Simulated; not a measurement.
# Carriers in ZrO2

Wanted: the gap, valleys, effective masses and constant-relaxation-time transport of ZrO2.

Method: DFT PBEsol, scalar-relativistic, plane waves, PAW; PAW set soft_1.

**1. The structure**

The cell holds 9 atoms: 3 Zr and 6 O. Cell: a = 5.421 Å, b = 5.426 Å, c = 5.743 Å, α = 107.3°, β = 107.3°, γ = 110.9°.

**2. A first look on a coarse mesh**

A coarse mesh with broad smearing shows cheaply whether there is a gap and how far the cell is from rest. The later settings follow from it.

The input, input.yaml:

```yaml
crystal:
  lattice:
    - [5.4206002078, 0.0, 0.0]
    - [-1.9380668938, 5.0684057274, 0.0]
    - [-1.7099167322, -2.4858155556, 4.8865885436]
  atoms:
    - { symbol: Zr, position: [0.31746091, 0.18288519, 0.50033592] }
    - { symbol: Zr, position: [0.68253909, 0.81711481, 0.49966408] }
    - { symbol: Zr, position: [0.5, 0.0, 0.0] }
    - { symbol: O, position: [0.67355834, 0.17338769, 0.76955285] }
    - { symbol: O, position: [0.53540013, 0.37467293, 0.28789318] }
    - { symbol: O, position: [0.12602556, 0.96834589, 0.7144552] }
    - { symbol: O, position: [0.46459987, 0.62532707, 0.71210682] }
    - { symbol: O, position: [0.87397444, 0.03165411, 0.2855448] }
    - { symbol: O, position: [0.32644166, 0.82661231, 0.23044715] }
kpoints:
  mp_grid: { grid: [4, 4, 4] }
hamiltonian:
  xc: pbesol
  pseudopotentials: { kind: paw, paw: { folder: soft_1 }, xc_functional: pbe }
scf:
  occupations: { method: gaussian, width: 0.1 }
output:
  forces: true
  stress: true
  eigenvalues: true
basis:
  ecutwfc: 600.0
```

Started as:

```bash
> dft run input.yaml --threads 8 --pin off --max-ram 16384MiB --backend cpu --events-out ev --progress --plain --runs-dir out
```

Numbers of over 12 decimals in the logs are rounded to 6 here.

Output:

```text
Engine: dft, aarch64-unknown-linux-gnu
Pseudopotentials: kind: paw
Pseudopotential: Zr, paw, valence charge 12, recommended cutoff 420 eV (normal), soft_1/Zr.paw
Pseudopotential: O, paw, valence charge 6, recommended cutoff 420 eV (normal), soft_1/O.paw
Functional definition: PBEsol
  exchange = pbesol_x
  correlation = pbesol_c
Crystal: 9 atoms, lattice volume = 134.253 Å³
Basis set: ecut = 600 eV, 4491 PW (Γ), exchange–correlation on 90×90×96 points (8 copies of the dense FFT grid, shifted against one another)
Bands: 45, of which v1, the nominal top of the filled ones, is band 36 counted from 1 (35 counted from 0)
Symmetry: 2 space group operations
Space group: P-1 (ITA 2), of the structure as read, at distance tolerance 5.1e-5 Å
k-points: 36 of 64
Non-local potential: Zr, projectors of the file, l = 0: 3, l = 1: 2, l = 2: 2, l = 3: 1
Non-local potential: O, projectors of the file, l = 0: 2, l = 1: 2, l = 2: 1
PAW form: soft (Blöchl's): semilocal exchange-correlation on the pseudo side does not see the compensation charge
PAW frozen core: Zr, regenerated for the run's functional, and the local potential with it (the file was generated under x = pbe(κ = 0.804, μ = 0.219515), c = pbe(β = 0.066725))
PAW frozen core: O, regenerated for the run's functional, and the local potential with it (the file was generated under x = pbe(κ = 0.804, μ = 0.219515), c = pbe(β = 0.066725))
PAW one-centre angular grid: Zr, 590 points (default); XC on 64 Gauss nodes
PAW one-centre angular grid: O, 110 points (default); XC on 64 Gauss nodes
Initial density: superposition of atomic densities (chi_scale 0.1, normalization cell, long waves kept (reshape's long-wave potential 0.01 eV rms))
Initial wavefunctions: pseudopotential atomic-orbital guess
Functional: x = pbesol(κ = 0.804, μ = 0.123457), c = pbesol(β = 0.046)
SCF iter   1: F=—  HF=-15767.368574 eV  |F-HF|=—  |Δ(HF+E_count)|=         —  Δρ=4.94e-2  dr2=4.34e0  ethr=3.10e-3  ⟨swp⟩=5.6  Hψ=6331  notcnv=0
preconditioner: auto → Resta (q_TF=auto, 2.459 Å⁻¹)  ε∞=3.5  [insulator: Δε(μ)=3.884 eV  Ē_g=16.350 eV  σ=0.100 eV  W_gap=1.00  n_scr=38 (ndim 8)  ℏωp=26.0 eV  f_vac=0.047  D(μ)=0.00/eV (n_scr^D=0)  ε∞_Penn≈3.5]
SCF iter   2: F=—  HF=-15766.601536 eV  |F-HF|=—  |Δ(HF+E_count)|=   7.67e-1  Δρ=2.82e-2  dr2=1.41e0  ethr=3.10e-3  ⟨swp⟩=2.5  Hψ=2813  notcnv=0  defer=58
SCF iter   3: F=—  HF=-15766.321802 eV  |F-HF|=—  |Δ(HF+E_count)|=   2.80e-1  Δρ=1.14e-2  dr2=1.95e-1  ethr=1.96e-3  ⟨swp⟩=2.9  Hψ=2602  notcnv=0  defer=22
automatic band count: iteration 3 solves 44 bands in place of 45: the levels show a gap, and the empty bands left out lie too high to hold charge; the band table lists the bands solved (type scf.n_extra_bands for more)
SCF iter   4: F=—  HF=-15766.300502 eV  |F-HF|=—  |Δ(HF+E_count)|=   2.13e-2  Δρ=4.71e-3  dr2=2.46e-2  ethr=2.70e-4  ⟨swp⟩=2.0  Hψ=2859  notcnv=0  defer=69
SCF iter   5: F=—  HF=-15766.310672 eV  |F-HF|=—  |Δ(HF+E_count)|=   1.02e-2  Δρ=1.22e-3  dr2=2.79e-3  ethr=3.41e-5  ⟨swp⟩=2.0  Hψ=2186  notcnv=0  defer=69
SCF iter   6: F=—  HF=-15766.313911 eV  |F-HF|=—  |Δ(HF+E_count)|=   3.24e-3  Δρ=7.93e-4  dr2=7.38e-4  ethr=3.88e-6  ⟨swp⟩=2.0  Hψ=2371  notcnv=0  defer=35
automatic band count: iteration 6 solves 43 bands in place of 44: the levels show a gap, and the empty bands left out lie too high to hold charge; the band table lists the bands solved (type scf.n_extra_bands for more)
SCF iter   7: F=—  HF=-15766.314322 eV  |F-HF|=—  |Δ(HF+E_count)|=   4.11e-4  Δρ=3.41e-4  dr2=1.63e-4  ethr=1.03e-6  ⟨swp⟩=2.0  Hψ=2371  notcnv=0  defer=35
SCF iter   8: F=—  HF=-15766.314450 eV  |F-HF|=—  |Δ(HF+E_count)|=   1.27e-4  Δρ=8.62e-5  dr2=1.12e-5  ethr=2.26e-7  ⟨swp⟩=2.0  Hψ=2162  notcnv=0  defer=35
SCF iter   9: F=—  HF=-15766.314330 eV  |F-HF|=—  |Δ(HF+E_count)|=   1.19e-4  Δρ=1.34e-5  dr2=3.91e-7  ethr=1.55e-8  ⟨swp⟩=2.0  Hψ=2406  notcnv=0  defer=33
SCF iter  10: F=-15766.314331 eV  HF=-15766.314331 eV  |F-HF|=2.81e-8  |Δ(HF+E_count)|=   1.07e-6  Δρ=3.10e-6  dr2=2.06e-8  ethr=1.39e-10  ⟨swp⟩=9.9  Hψ=7574  notcnv=0
SCF 1 converged in 10 iterations: F = -15766.314331 eV  dr2 = 2.06e-8
  greatest PAW one-centre occupation: 0.996 electrons in one spin orbital (limit 2), on the Zr atom at site 2 (counted from 0), in its partial waves of l = 0
SCF converged after 10 iterations
Free energy (F): -15766.314331 eV
Harris-Foulkes:  -15766.314331 eV  (|F-HF|=2.81e-8)
Internal energy: -15766.314331 eV  (E = F + TS)
E sigma→0 (E₀):  -15766.314331 eV
Fermi energy:    8.310599 eV
--- Per-component energies (eV) ---
  E_band       = -543.326657
  E_kinetic    = 1957.152295
  E_local      = -5319.034543  (includes V_loc(G=0)·N_el)
  E_nonlocal   = 536.415592
  E_hartree    = 1959.444309
  E_xc         = -887.369687
  E_vxc        = -1094.066565  (∫ρ·V_xc dr)
  E_paw        = -9668.623708  (= ΣΔE_a)
  E_vpaw       = -542.683074  (= ΣTr[D̂ρ^β])
  E_aug_tail   = 0.001143  (compensation charges beyond the density's cutoff)
  E_ewald      = -4345.008624
  E_core_change = 0.708890  (= ΣΔE_core)
  E_smearing   = -0.000000  (= −TS)
  E_closure    = 0.000000  (closes the sum)
  Σ components = -15766.314331   (vs F -15766.314331, Δ=0.00e0)
--- Forces (eV/Å), atoms counted from 1 ---
  atom   1  Zr     0.11135023    -0.06759247    -0.00089525
  atom   2  Zr    -0.11135023     0.06759247     0.00089525
  atom   3  Zr     0.00000000     0.00000000     0.00000000
  atom   4  O     -0.06761740    -0.09994788    -0.06720634
  atom   5  O     -0.04609246    -0.02561911     0.02970457
  atom   6  O      0.01357653     0.03793257    -0.03895625
  atom   7  O      0.04609246     0.02561911    -0.02970457
  atom   8  O     -0.01357653    -0.03793257     0.03895625
  atom   9  O      0.06761740     0.09994788     0.06720634
  max |Σ_I F_I| component: 0.00e0 eV/Å
--- Stress (GPa, compression-positive) ---
       -2.377348       0.212784       0.321488
        0.212784      -2.262384       0.431278
        0.321488       0.431278      -2.288544
  P = ⅓ Tr σ = -2.3094 GPa (-23.094 kbar)
--- Band table (eV; the first three rows and the last of 36) ---
  k-point 0: bands = [... 32 lower, 5.8060, 5.9022, 6.2323, 6.3015, 10.7630, 11.1823, 11.4457, 11.6003, ... 3 higher]
  k-point 1: bands = [... 32 lower, 5.5987, 5.6164, 5.9887, 6.2257, 11.0289, 11.2416, 11.3546, 11.5479, ... 3 higher]
  k-point 2: bands = [... 32 lower, 5.5083, 5.5956, 5.9430, 6.1570, 10.9015, 11.2050, 11.5256, 11.5774, ... 3 higher]
  k-point 35: bands = [... 32 lower, 5.6045, 5.7165, 5.8582, 5.8851, 10.7481, 10.9580, 11.5526, 11.8162, ... 3 higher]
```

The job ended after 3.3 s (8 threads of Arm Neoverse V1, shared host; peak memory 0.91 GiB).

A gap read on the k-mesh alone can miss the band edges.

This step gave:

- free energy: -15766.3143 eV
- pressure: -2.309 GPa
- energy per atom: -1751.8127 eV
- volume per atom: 14.92 Å³/atom
- VBM k: 0, 0, 0
- CBM k: -0.5, -0.5, 0
- gap on the ground-state mesh: 4.018 eV
- direct gap on the ground-state mesh: 4.402 eV

Force by atom:

| atom | x (eV/Å) | y (eV/Å) | z (eV/Å) | size |
| --- | --- | --- | --- | --- |
| Zr1 | 0.111 | -0.068 | -0.001 | 0.130 |
| Zr2 | -0.111 | 0.068 | 0.001 | 0.130 |
| Zr3 | 0.000 | 0.000 | 0.000 | 0.000 |
| O4 | -0.068 | -0.100 | -0.067 | 0.138 |
| O5 | -0.046 | -0.026 | 0.030 | 0.061 |
| O6 | 0.014 | 0.038 | -0.039 | 0.056 |
| O7 | 0.046 | 0.026 | -0.030 | 0.061 |
| O8 | -0.014 | -0.038 | 0.039 | 0.056 |
| O9 | 0.068 | 0.100 | 0.067 | 0.138 |

The cell starts stretched (-2.3 GPa), and the mesh shows a gap of 4.02 eV.

**3. Relaxing the structure**

Band edges move by tens of meV for each per cent of volume, so cell and ions are relaxed before anything is read from the bands.

input.yaml, as its differences from that of step 2:

```diff
@@ -21,3 +21,3 @@
 scf:
-  occupations: { method: gaussian, width: 0.1 }
+  occupations: { method: gaussian, width: 0.02 }
 output:
@@ -26,3 +26,12 @@
   eigenvalues: true
+  write_density: true
+  write_potential: true
+  elf: true
+  volumetric_format: npy
 basis:
   ecutwfc: 600.0
+relax:
+  adjacent_minimum: "off"
+  f_tol: 0.005
+  max_steps: 80
+  cell: { stress_tol: 0.05 }
```

Output:

```text
[...]
Crystal: 9 atoms, lattice volume = 134.253 Å³
Basis set: ecut = 600 eV, 4491 PW (Γ), exchange–correlation on 90×90×96 points (8 copies of the dense FFT grid, shifted against one another)
Bands: 45, of which v1, the nominal top of the filled ones, is band 36 counted from 1 (35 counted from 0)
Symmetry: 2 space group operations
[...]
k-points: 36 of 64
[...]
SCF iter   1: F=—  HF=-15767.368792 eV  |F-HF|=—  |Δ(HF+E_count)|=         —  Δρ=4.94e-2  dr2=4.34e0  ethr=3.10e-3  ⟨swp⟩=6.3  Hψ=6421  notcnv=0
[...]
SCF iter  10: F=-15766.314331 eV  HF=-15766.314331 eV  |F-HF|=2.74e-8  |Δ(HF+E_count)|=   1.05e-6  Δρ=3.16e-6  dr2=2.10e-8  ethr=1.39e-10  ⟨swp⟩=19.4  Hψ=13060  notcnv=0
SCF 1 converged in 10 iterations: F = -15766.314331 eV  dr2 = 2.10e-8
[...]
relax step   1: F+E_penalty+E_count = -15766.31433111 eV  Δ(F+E_penalty+E_count) = +0.000e0 eV  max|allowed force component| = 1.114e-1 eV/Å  Δτ_max = 0.0000 Å  P = -2.309 GPa  Ω = 134.253 Å³  (10 SCF iters, dr2 threshold 1.00e-7 eV, accepted)
Crystal: 9 atoms, lattice volume = 131.923 Å³
Basis set: ecut = 600 eV, 4397 PW (Γ), exchange–correlation on 90×90×96 points (8 copies of the dense FFT grid, shifted against one another)
[...]
iter 1 solved again at ethr=7.92e-6 eV; its pass at ethr=3.10e-3 eV (dr2=5.70e-3 eV) is discarded
[...]
SCF iter   7: F=-15766.325364 eV  HF=-15766.325364 eV  |F-HF|=5.46e-8  |Δ(HF+E_count)|=   1.15e-7  Δρ=8.69e-6  dr2=9.39e-8  ethr=1.25e-9  ⟨swp⟩=8.0  Hψ=11742  notcnv=0
SCF 2 converged in 7 iterations: F = -15766.325364 eV  dr2 = 9.39e-8
relax step   2: F+E_penalty+E_count = -15766.32536438 eV  Δ(F+E_penalty+E_count) = -1.103e-2 eV  max|allowed force component| = 1.029e-1 eV/Å  Δτ_max = 0.0120 Å  P = +0.498 GPa  Ω = 131.923 Å³  energy of the carried Pulay correction = +1.452e-4 eV  (7 SCF iters, dr2 threshold 9.00e-7 eV, accepted)
Crystal: 9 atoms, lattice volume = 132.411 Å³
Basis set: ecut = 600 eV, 4429 PW (Γ), exchange–correlation on 90×90×96 points (8 copies of the dense FFT grid, shifted against one another)
[...]
SCF iter   5: F=-15766.328355 eV  HF=-15766.328355 eV  |F-HF|=2.44e-7  |Δ(HF+E_count)|=   3.10e-7  Δρ=1.34e-5  dr2=4.09e-7  ethr=1.25e-9  ⟨swp⟩=8.6  Hψ=12068  notcnv=0
SCF 3 converged in 5 iterations: F = -15766.328355 eV  dr2 = 4.09e-7
relax step   3: F+E_penalty+E_count = -15766.32835476 eV  Δ(F+E_penalty+E_count) = -2.990e-3 eV  max|allowed force component| = 2.519e-2 eV/Å  Δτ_max = 0.0095 Å  P = +0.060 GPa  Ω = 132.411 Å³  energy of the carried Pulay correction = +1.146e-4 eV  (5 SCF iters, dr2 threshold 9.00e-7 eV, accepted)
[...]
relax step   4: F+E_penalty+E_count = -15766.32852481 eV  Δ(F+E_penalty+E_count) = -1.700e-4 eV  max|allowed force component| = 7.554e-3 eV/Å  Δτ_max = 0.0083 Å  P = -0.006 GPa  Ω = 132.540 Å³  energy of the carried Pulay correction = +1.065e-4 eV  (5 SCF iters, dr2 threshold 7.84e-8 eV, accepted)
[...]
relax step   5: F+E_penalty+E_count = -15766.32855780 eV  Δ(F+E_penalty+E_count) = -3.298e-5 eV  max|allowed force component| = 2.646e-4 eV/Å  Δτ_max = 0.0015 Å  P = -0.001 GPa  Ω = 132.494 Å³  energy of the carried Pulay correction = +1.094e-4 eV  (6 SCF iters, dr2 threshold 3.57e-9 eV, accepted)
[...]
SCF iter   4: F=-15766.328453 eV  HF=-15766.328453 eV  |F-HF|=1.46e-11  |Δ(HF+E_count)|=   1.05e-9  Δρ=1.71e-7  dr2=4.58e-11  ethr=1.00e-12  ⟨swp⟩=5.9  Hψ=9143  notcnv=0
SCF 6 converged in 4 iterations: F = -15766.328453 eV  dr2 = 4.58e-11
relax step   6: F+E_penalty+E_count = -15766.32845305 eV  Δ(F+E_penalty+E_count) = +1.047e-4 eV  max|allowed force component| = 2.676e-4 eV/Å  Δτ_max = 0.0000 Å  P = -0.001 GPa  Ω = 132.494 Å³  stress off target by 2.43e-3 GPa  SCF on the basis re-selected at this cell (its energy is not comparable with the rows above)  (4 SCF iters)
basis re-selected at this cell: Δ(F+E_penalty+E_count) = +1.047e-4 eV, ΔP = -0.000 GPa vs the last step (what re-selecting the basis moved, of the pressure what is left beyond the Pulay correction that the steps carried, after the strain that the cell walked since its last selection, with what the two solves' SCF thresholds leave and, on support functions, any second-order correction that the steps lacked; it is no m [...]
SCF converged after 4 iterations
Free energy (F): -15766.328453 eV
[...]
Internal energy: -15766.328453 eV  (E = F + TS)
E sigma→0 (E₀):  -15766.328453 eV
Fermi energy:    8.472488 eV
[...]
--- Forces (eV/Å), atoms counted from 1 ---
  atom   1  Zr     0.00019287    -0.00014227    -0.00004423
  atom   2  Zr    -0.00019287     0.00014227     0.00004423
  atom   3  Zr     0.00000000     0.00000000     0.00000000
  atom   4  O     -0.00013543    -0.00016902     0.00002091
  atom   5  O      0.00018947    -0.00011855     0.00008002
  atom   6  O      0.00022170    -0.00026761    -0.00018696
  atom   7  O     -0.00018947     0.00011855    -0.00008002
  atom   8  O     -0.00022170     0.00026761     0.00018696
  atom   9  O      0.00013543     0.00016902    -0.00002091
  max |Σ_I F_I| component: 8.13e-20 eV/Å
--- Stress (GPa, compression-positive) ---
       -0.001028       0.001081       0.000124
        0.001081      -0.000534      -0.001071
        0.000124      -0.001071      -0.001127
  P = ⅓ Tr σ = -0.0009 GPa (-0.009 kbar)
--- Band table (eV; the first three rows and the last of 36) ---
  k-point 0: bands = [... 32 lower, 5.9658, 6.0622, 6.3735, 6.4389, 10.9626, 11.4157, 11.6483, 11.8206, ... 5 higher]
  k-point 1: bands = [... 32 lower, 5.7454, 5.7470, 6.1277, 6.3619, 11.2395, 11.4582, 11.5721, 11.7641, ... 5 higher]
  k-point 2: bands = [... 32 lower, 5.6428, 5.7306, 6.0717, 6.2982, 11.1018, 11.4191, 11.7540, 11.7886, ... 5 higher]
  k-point 35: bands = [... 32 lower, 5.7553, 5.8628, 6.0188, 6.0219, 10.9571, 11.1490, 11.7560, 12.0377, ... 5 higher]
--- Relaxed structure (5 steps of the walk, 5 accepted, 1 SCFs on fresh bases) ---
  F+E_penalty+E_count = -15766.32845305 eV   max|allowed force component| = 2.676e-4 eV/Å   (the final SCF, on the basis selected at the relaxed cell)
  cell:  # Å, volume = 132.4940 Å³
    - [5.394025, 0.00485074, 0.010939]
    - [-1.924030, 5.039315, 0.00957742]
    - [-1.693897, -2.460924, 4.862612]
  atoms:
    - { symbol: Zr, position: [0.317374, 0.182635, 0.500005] }
    - { symbol: Zr, position: [0.682626, 0.817365, 0.499995] }
    - { symbol: Zr, position: [0.500000, 0.0, 2.168404344971009e-19] }
    - { symbol: O, position: [0.673922, 0.173917, 0.768960] }
    - { symbol: O, position: [0.533119, 0.374353, 0.285972] }
    - { symbol: O, position: [0.125655, 0.966926, 0.714056] }
    - { symbol: O, position: [0.466881, 0.625647, 0.714028] }
    - { symbol: O, position: [0.874345, 0.033074, 0.285944] }
    - { symbol: O, position: [0.326078, 0.826083, 0.231040] }
```

Wall time 21 s (8 threads); peak memory 0.97 GiB; 2.7 min of CPU time.

The steps of the relaxation:

| step | energy less that of the first step (eV) | largest force component (eV/Å) | pressure (GPa) | volume (Å³) |
| --- | --- | --- | --- | --- |
| 1 | 0.0000 | 0.1114 | -2.31 | 134.25 |
| 2 | -0.0110 | 0.1029 | 0.50 | 131.92 |
| 3 | -0.0140 | 0.0252 | 0.06 | 132.41 |
| 4 | -0.0142 | 0.0076 | -0.01 | 132.54 |
| 5 | -0.0142 | 0.0003 | 0.00 | 132.49 |
| 6* | -0.0141 | 0.0003 | 0.00 | 132.49 |

Relaxation steps marked * repeat the geometry before them on a plane-wave basis chosen anew for their cell, so energy and pressure can jump there.

The run keeps the 2 symmetry operations that it works with, so distortions that break them were not tested.

| cell as run | before | after | change |
| --- | --- | --- | --- |
| a (Å) | 5.421 | 5.394 | -0.5 % |
| b (Å) | 5.426 | 5.394 | -0.6 % |
| c (Å) | 5.743 | 5.707 | -0.6 % |
| α (°) | 107.33 | 107.19 | -0.1 % |
| β (°) | 107.32 | 107.19 | -0.1 % |
| γ (°) | 110.93 | 110.85 | -0.1 % |
| volume (Å³/atom) | 14.92 | 14.72 | -1.3 % |

The atoms that moved most (Å, as changes of fractional coordinates times the final cell):

| atom | dx | dy | dz | length |
| --- | --- | --- | --- | --- |
| O7 | 0.008 | -0.003 | 0.009 | 0.013 |
| O5 | -0.008 | 0.003 | -0.009 | 0.013 |
| O6 | 0.001 | -0.006 | -0.002 | 0.007 |
| O8 | -0.001 | 0.006 | 0.002 | 0.007 |
| O9 | -0.002 | -0.004 | 0.003 | 0.005 |
| O4 | 0.002 | 0.004 | -0.003 | 0.005 |

Numbers from this step:

```yaml
free_energy: -15766.3285 eV
pressure: -8.96e-4 GPa
energy_per_atom: -1751.8143 eV
volume_per_atom: 14.72 Å³/atom
gap_on_the_ground_state_mesh: 4.067 eV
direct_gap_on_the_ground_state_mesh: 4.453 eV
```

ELF in the ac plane at fractional y = 1.000, with atoms of Zr and O within 0.2 Å of it. It is the smooth field of the valence electrons, not physical close to the nuclei.

Ten even steps from '0' (0.01) to '9' (0.81), each cell a mean:
```
023218858810000
478735897211000
899972232443002
986892137862004
987971268842324
899620267436632
343221122147621
112662111034322
415862453112577
724534785127999
821137873159769
710146531159889
400122256537998
000002798943653
000007835940100
```
Columns run along a (5.4 Å), rows up along c (5.7 Å). Atoms in or near the plane, at fractional coordinates: Zr at (0.50, 0.00), O at (0.13, 0.71), O at (0.87, 0.29).

Electrostatic potential energy in the ac plane at fractional y = 1.000, with atoms of Zr and O within 0.2 Å of it. With pseudopotentials it is smooth inside the atoms' cores, unlike the true potential.

Values in eV, 15 rows by 15 columns, each cell a mean:
```
 13  13  12   8   0 -28 -45 -46 -45 -31  -2   7  11  12  13
 13  12   9   6   2 -17 -35 -38 -27  -7   6   9  11  11  12
 10  -4 -19 -18   0  -1  -7  -7   0   5   8   9   9   9  10
 -1 -26 -36 -27  -2   7   6   6   7   7   7   5   4   5   8
 -7 -28 -31 -18   6   9   9   9   7   5   2  -4  -7  -2   5
  3  -9  -8   2   6   6   8   9   7   3  -6 -18 -18  -7   3
  8   6   3  -1  -3   1   6   8   7   1 -12 -21 -17  -4   5
  8   4  -6 -15 -16  -4   4   8   7   2  -6 -10  -5   3   7
  6   0 -13 -22 -18  -3   5   8   8   6   3   3   3   1   4
  4   0  -9 -14  -7   2   6   8   9   9   8   3 -15 -25 -17
  5   4   1   0   3   6   6   8   8   8   8 -11 -32 -35 -22
 10   8   7   7   8   8   6   4   1   2   5 -14 -29 -26  -6
 12  11  10  10   9   5  -4 -17 -24 -17  -2   0  -5   2  11
 13  12  11  10   7  -6 -30 -44 -45 -38 -11   5  10  12  13
 13  13  12   9   2 -22 -44 -46 -46 -41 -12   5  10  12  13
```
Columns run along a (5.4 Å; values clipped at the 3rd and 97th percentile), rows up along c (5.7 Å). Atoms in or near the plane, at fractional coordinates: Zr at (0.50, 0.00), O at (0.13, 0.71), O at (0.87, 0.29).

Valence density in the ac plane at fractional y = 1.000, with atoms of Zr and O within 0.2 Å of it. It is the smooth field of the valence electrons, not physical close to the nuclei.

Values in e/Å³, 15 rows by 15 columns, each cell a mean:
```
0.0 0.1 0.1 0.2 0.4 1.6 3.7 4.2 3.8 1.8 0.3 0.1 0.0 0.0 0.0
0.1 0.3 0.5 0.7 0.6 1.1 2.2 2.5 1.6 0.6 0.2 0.1 0.1 0.0 0.0
0.4 1.4 2.8 2.4 1.0 0.5 0.6 0.6 0.5 0.4 0.3 0.2 0.1 0.1 0.1
1.1 4.2 6.6 4.2 1.2 0.3 0.2 0.4 0.6 0.7 0.5 0.3 0.2 0.2 0.3
1.5 4.4 5.3 2.6 0.7 0.2 0.2 0.4 0.7 0.8 0.6 0.6 0.5 0.4 0.5
0.9 1.7 1.7 0.8 0.3 0.2 0.2 0.4 0.6 0.6 0.7 1.0 1.0 0.5 0.4
0.4 0.5 0.5 0.5 0.4 0.3 0.2 0.3 0.3 0.4 0.7 1.1 0.9 0.4 0.3
0.2 0.3 0.5 0.8 0.8 0.4 0.3 0.2 0.2 0.3 0.5 0.6 0.5 0.4 0.3
0.4 0.4 0.7 1.2 1.0 0.6 0.5 0.4 0.3 0.2 0.2 0.4 0.7 0.9 0.8
0.7 0.4 0.6 0.8 0.7 0.7 0.8 0.6 0.3 0.2 0.3 0.8 2.4 3.6 2.3
0.7 0.3 0.3 0.3 0.5 0.7 0.8 0.6 0.3 0.2 0.4 1.9 5.4 6.6 3.1
0.4 0.1 0.1 0.2 0.3 0.5 0.5 0.4 0.3 0.3 0.6 2.1 4.6 4.2 1.6
0.1 0.1 0.1 0.1 0.2 0.3 0.6 1.1 1.4 1.0 0.7 1.0 1.4 1.0 0.4
0.0 0.0 0.0 0.1 0.1 0.5 1.9 3.4 3.7 2.5 0.8 0.4 0.3 0.2 0.1
0.0 0.0 0.0 0.1 0.2 1.2 3.5 3.9 4.1 3.0 0.7 0.2 0.1 0.0 0.0
```
Columns run along a (5.4 Å), rows up along c (5.7 Å). Atoms in or near the plane, at fractional coordinates: Zr at (0.50, 0.00), O at (0.13, 0.71), O at (0.87, 0.29).

(Continued in part 2 of 3.)

[Launcher and loader lines and one remark on files are left out of these logs.]

[Logs are printed without paths, hosts, clocks, repeated set-up lines and the standing remarks that a program may print on its own settings, such as how far it seeks lower states.]

[Hosts, paths, dates, database ids (printed as entryN), source tags and the programs' standing remarks are cut or masked in the printed files.]
